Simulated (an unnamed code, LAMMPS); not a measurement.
# Local environments in liquid mixture of diethyl ether and H2O at 340 K (219 atoms)

Density of this cell: 0.785 g/cm³. The cell holds 219 atoms: 36 C, 37 O and 146 H. Cell: a = 13.532 Å, b = 13.532 Å, c = 13.532 Å, α = 90.0°, β = 90.0°, γ = 90.0°. 9 diethyl ether, 28 H2O placed at random, at 0.785 g/cm³; overlaps pushed apart, then 10 ps at 450 K with MMFF94 bonds, angles, torsions, charges and radii (Halgren, J. Comput. Chem. 17, 490 (1996)) in harmonic and 12-6 forms; SPC/E water (Berendsen, Grigera and Straatsma, J. Phys. Chem. 91, 6269 (1987)). Snapshot after 20 ps at 340 K and fixed volume.

Method: Kohn-Sham DFT, PBE+D4, PAW (set soft_2), plane waves (unnamed code; cutoff 420 eV, Γ point, gaussian smearing of 0.05 eV), at the geometry as built.

The whole cell was solved; only parts of it are printed.

The surroundings of C35, which bears the longest force, nearest first, numbered as they follow in the input and with coordinates relative to it.

| atom | x | y | z | distance (Å) | bonds | intrinsic-atomic-orbital charge (e) | Fx | Fy | Fz (eV/Å) |
| --- | --- | --- | --- | --- | --- | --- | --- | --- | --- |
| C35 | 0.00 | 0.00 | 0.00 | 0.00 | 4 | -0.58 | -1.77 | -0.15 | -4.22 |
| H45 | 0.68 | -0.04 | 0.77 | 1.03 | 1 | 0.22 | 1.55 | -0.67 | 1.86 |
| H44 | -0.85 | 0.61 | 0.20 | 1.07 | 1 | 0.19 | -0.51 | 0.82 | 0.76 |
| H43 | 0.45 | 0.47 | -0.91 | 1.12 | 1 | 0.18 | 0.26 | 0.18 | 0.79 |
| C34 | -0.67 | -1.22 | -0.67 | 1.54 | 4 | -0.11 | 0.97 | 0.90 | -0.18 |
| H41 | -1.16 | -1.90 | -0.03 | 2.23 | 1 | 0.16 | -0.81 | -0.72 | 1.34 |
| H42 | -0.02 | -1.85 | -1.26 | 2.24 | 1 | 0.16 | 1.00 | -0.26 | -0.13 |
| O33 | -1.62 | -0.71 | -1.61 | 2.40 | 2 | -0.39 | 0.40 | 0.22 | 0.28 |
| H57 | 2.19 | -1.14 | -2.10 | 3.24 | 1 | 0.13 | 0.19 | 0.06 | -0.08 |
| H206 | -1.98 | 0.94 | -2.56 | 3.37 | 1 | 0.38 | -0.40 | 0.79 | -0.41 |
| H15 | 1.39 | 2.02 | 2.57 | 3.55 | 1 | 0.17 | 0.28 | 0.15 | -0.14 |
| C32 | -2.29 | -1.82 | -2.15 | 3.63 | 4 | -0.12 | -0.98 | 1.15 | -1.87 |
| H13 | 2.60 | 2.41 | 1.24 | 3.76 | 1 | 0.18 | -0.63 | 0.35 | 1.04 |
| H131 | -3.35 | -1.20 | 1.46 | 3.84 | 1 | 0.15 | 0.37 | -0.94 | -0.09 |
| H39 | -2.77 | -2.34 | -1.39 | 3.88 | 1 | 0.16 | -1.20 | -1.11 | 1.87 |
| H56 | 3.36 | -1.68 | -0.97 | 3.88 | 1 | 0.18 | 0.71 | 0.01 | 1.41 |
| H40 | -1.62 | -2.58 | -2.58 | 3.99 | 1 | 0.15 | 0.55 | 0.06 | -0.51 |
| C49 | 3.04 | -1.85 | -1.96 | 4.06 | 4 | -0.12 | -0.77 | 0.68 | -1.74 |
| H12 | 0.64 | 3.90 | 1.09 | 4.10 | 1 | 0.17 | -1.01 | 0.48 | -0.27 |
| C5 | 2.07 | 2.79 | 2.17 | 4.10 | 4 | -0.50 | 0.80 | -0.57 | 0.26 |
| O205 | -2.25 | 1.84 | -2.92 | 4.12 | 2 | -0.78 | -0.04 | -0.27 | 0.03 |
| O190 | 3.69 | -0.57 | 2.15 | 4.31 | 2 | -0.79 | 0.43 | 0.06 | 0.37 |

The column of bonds counts only the pairs H-O within 1.21 Å, H-C within 1.34 Å, O-C within 1.73 Å, C-C within 1.85 Å; other neighbours, such as metal atoms beside each other in a compound, aren't counted, and periodic images can show an atom twice.

A closer look about H88, picked at random: 46 atoms, nearest first, numbered in the order of the input, with positions taken from that point.

| atom | x | y | z | distance (Å) | bonds | intrinsic-atomic-orbital charge (e) | Fx | Fy | Fz (eV/Å) |
| --- | --- | --- | --- | --- | --- | --- | --- | --- | --- |
| H88 | 0.00 | 0.00 | 0.00 | 0.00 | 1 | 0.16 | -0.43 | -0.70 | 0.13 |
| C80 | -0.77 | 0.39 | 0.68 | 1.10 | 4 | -0.50 | -0.32 | -0.14 | -0.01 |
| H90 | -1.70 | 0.58 | 0.06 | 1.80 | 1 | 0.16 | 0.81 | 0.12 | 0.66 |
| H89 | -1.08 | -0.32 | 1.49 | 1.87 | 1 | 0.17 | 0.57 | 0.32 | -0.58 |
| C79 | -0.10 | 1.67 | 1.20 | 2.06 | 4 | -0.12 | -3.35 | -2.10 | 0.81 |
| H86 | 0.85 | 1.42 | 1.58 | 2.29 | 1 | 0.17 | 1.49 | -0.17 | 0.76 |
| O78 | -0.04 | 2.46 | 0.09 | 2.46 | 2 | -0.37 | -0.35 | 1.68 | -1.30 |
| H67 | 2.58 | 0.00 | -0.16 | 2.58 | 1 | 0.17 | -0.39 | 0.80 | 0.21 |
| H29 | -0.06 | -2.59 | -0.15 | 2.59 | 1 | 0.16 | 0.00 | 0.35 | -0.26 |
| H69 | 1.31 | -1.67 | -1.73 | 2.74 | 1 | 0.13 | 0.31 | 0.31 | -0.20 |
| H128 | -1.58 | -1.24 | -2.07 | 2.88 | 1 | 0.21 | 1.30 | -0.01 | 3.41 |
| H66 | 2.44 | -1.66 | 0.24 | 2.96 | 1 | 0.18 | -0.63 | -0.54 | 1.14 |
| H170 | 2.00 | 1.75 | -1.32 | 2.97 | 1 | 0.38 | 1.04 | 0.11 | -0.83 |
| H30 | -1.49 | -2.45 | 0.85 | 2.99 | 1 | 0.19 | -1.07 | 1.06 | 1.42 |
| H87 | -0.75 | 2.14 | 1.97 | 3.00 | 1 | 0.14 | 0.48 | -0.04 | 0.16 |
| C61 | 2.88 | -0.99 | -0.46 | 3.08 | 4 | -0.56 | -0.83 | 0.83 | 1.70 |
| C20 | -0.85 | -3.12 | 0.37 | 3.25 | 4 | -0.54 | 0.75 | -2.04 | -1.76 |
| C62 | 2.40 | -1.40 | -1.79 | 3.31 | 4 | -0.09 | -0.84 | 1.39 | 0.80 |
| H70 | 2.54 | -0.59 | -2.50 | 3.61 | 1 | 0.18 | 0.08 | 0.08 | -0.72 |
| H168 | -1.93 | 3.09 | 0.51 | 3.68 | 1 | 0.38 | -0.95 | 0.40 | 0.19 |
| C77 | 0.60 | 3.66 | 0.45 | 3.74 | 4 | -0.12 | 1.90 | 1.02 | -0.73 |
| C121 | -2.03 | -1.13 | -2.97 | 3.77 | 4 | -0.58 | -0.83 | -0.28 | -3.30 |
| H84 | 1.53 | 3.34 | 0.97 | 3.80 | 1 | 0.15 | 0.04 | 0.65 | -0.41 |
| O169 | 2.92 | 1.85 | -1.69 | 3.85 | 2 | -0.75 | -0.83 | -0.05 | -0.17 |
| H36 | -2.80 | 1.11 | 2.48 | 3.91 | 1 | 0.14 | -0.44 | -0.91 | 1.55 |
| H126 | -1.23 | -0.86 | -3.67 | 3.97 | 1 | 0.19 | -0.03 | -0.10 | -0.19 |
| H28 | -0.35 | -3.88 | 0.94 | 4.01 | 1 | 0.19 | 0.25 | 0.14 | 1.25 |
| H68 | 3.91 | -1.06 | -0.16 | 4.06 | 1 | 0.18 | 1.04 | -0.10 | -0.79 |
| H27 | -2.26 | -3.36 | -1.15 | 4.21 | 1 | 0.17 | -1.41 | 0.17 | -1.25 |
| H171 | 2.90 | 1.65 | -2.67 | 4.28 | 1 | 0.40 | -0.08 | 0.24 | 0.78 |
| H129 | -3.74 | -0.02 | -2.18 | 4.33 | 1 | 0.19 | -0.52 | -0.52 | 0.70 |
| H40 | -1.57 | -0.60 | 4.03 | 4.36 | 1 | 0.15 | 0.55 | 0.06 | -0.51 |
| H82 | 1.49 | 3.85 | -1.43 | 4.37 | 1 | 0.17 | -1.03 | 0.97 | -0.34 |
| C19 | -1.62 | -4.03 | -0.64 | 4.39 | 4 | -0.13 | 2.04 | 0.64 | 1.60 |
| C122 | -3.17 | -0.17 | -3.07 | 4.42 | 4 | -0.14 | -0.47 | -0.02 | -0.81 |
| H71 | 2.74 | -3.48 | -0.33 | 4.44 | 1 | 0.15 | -0.13 | 0.02 | -0.45 |
| H130 | -2.87 | 0.84 | -3.31 | 4.46 | 1 | 0.18 | 0.62 | 0.88 | -0.38 |
| H85 | 0.12 | 4.34 | 1.13 | 4.48 | 1 | 0.17 | -1.20 | -0.11 | 1.10 |
| O63 | 3.15 | -2.48 | -2.12 | 4.53 | 2 | -0.36 | 0.88 | -3.16 | -1.64 |
| O166 | -2.72 | 3.51 | 0.97 | 4.54 | 2 | -0.76 | 0.16 | -0.19 | -0.60 |
| H127 | -2.40 | -2.13 | -3.25 | 4.57 | 1 | 0.19 | 0.05 | 0.01 | -0.02 |
| H59 | 1.58 | -1.31 | 4.13 | 4.61 | 1 | 0.19 | -1.65 | 0.07 | 0.56 |
| H72 | 1.69 | -3.95 | -1.73 | 4.63 | 1 | 0.14 | 0.05 | 0.45 | 0.10 |
| C76 | 0.80 | 4.50 | -0.81 | 4.64 | 4 | -0.53 | 0.46 | -2.19 | -0.13 |
| H26 | -0.80 | -4.41 | -1.21 | 4.64 | 1 | 0.16 | 0.32 | -0.48 | -1.32 |
| C64 | 2.72 | -3.66 | -1.43 | 4.77 | 4 | -0.10 | 0.31 | -0.84 | 0.32 |

The column of bonds counts only the pairs H-O within 1.21 Å, H-C within 1.34 Å, O-C within 1.73 Å, C-C within 1.85 Å; other neighbours, such as metal atoms beside each other in a compound, aren't counted, and periodic images can show an atom twice.

Length of the force by element:

| element | coordination | atoms | mean length of the force (eV/Å) | spread | least | most |
| --- | --- | --- | --- | --- | --- | --- |
| C | all | 36 | 2.19 | 0.895 | 0.347 | 4.58 |
| H | all | 146 | 1.15 | 0.529 | 0.0551 | 3.65 |
| O | all | 37 | 0.877 | 0.671 | 0.145 | 3.67 |

Intrinsic-atomic-orbital charges by element:

| element | coordination | atoms | mean charge (e) | spread | least | most |
| --- | --- | --- | --- | --- | --- | --- |
| C | all | 36 | -0.327 | 0.208 | -0.578 | -0.0938 |
| H | all | 146 | 0.253 | 0.103 | 0.126 | 0.402 |
| O | all | 37 | -0.679 | 0.175 | -0.844 | -0.332 |

The force components of 0.85 eV/Å r.m.s. hold both thermal displacement and the mismatch between the potential that made the cell and DFT, above all in bond lengths inside molecules. The network of contacts between molecules at the start is that of the classical potential that made the cell, and needn't be the one that DFT or experiment would give. The density was typed from a rule of thumb and may lie off the real one at this temperature. Only the Γ point is sampled, in a cell whose shortest periodic width is 14 Å.

Measured cost: 9.7 s on 8 threads of AMD EPYC 9R45 (Zen 5), shared host (unnamed code, SCF and DOS, PBE+D4, H146C36O37, 219 atoms, k-mesh 1×1×1, cutoff 420 eV).

[Hosts, paths, dates, database ids (printed as entryN), source tags and the programs' standing remarks are cut or masked in the printed files.]

[The MMFF94 radii named for the starting cell were scaled by 0.96; in molecules described by MMFF94, hydrogen bound to N, O or S took a small fixed 12-6 site in their place.]
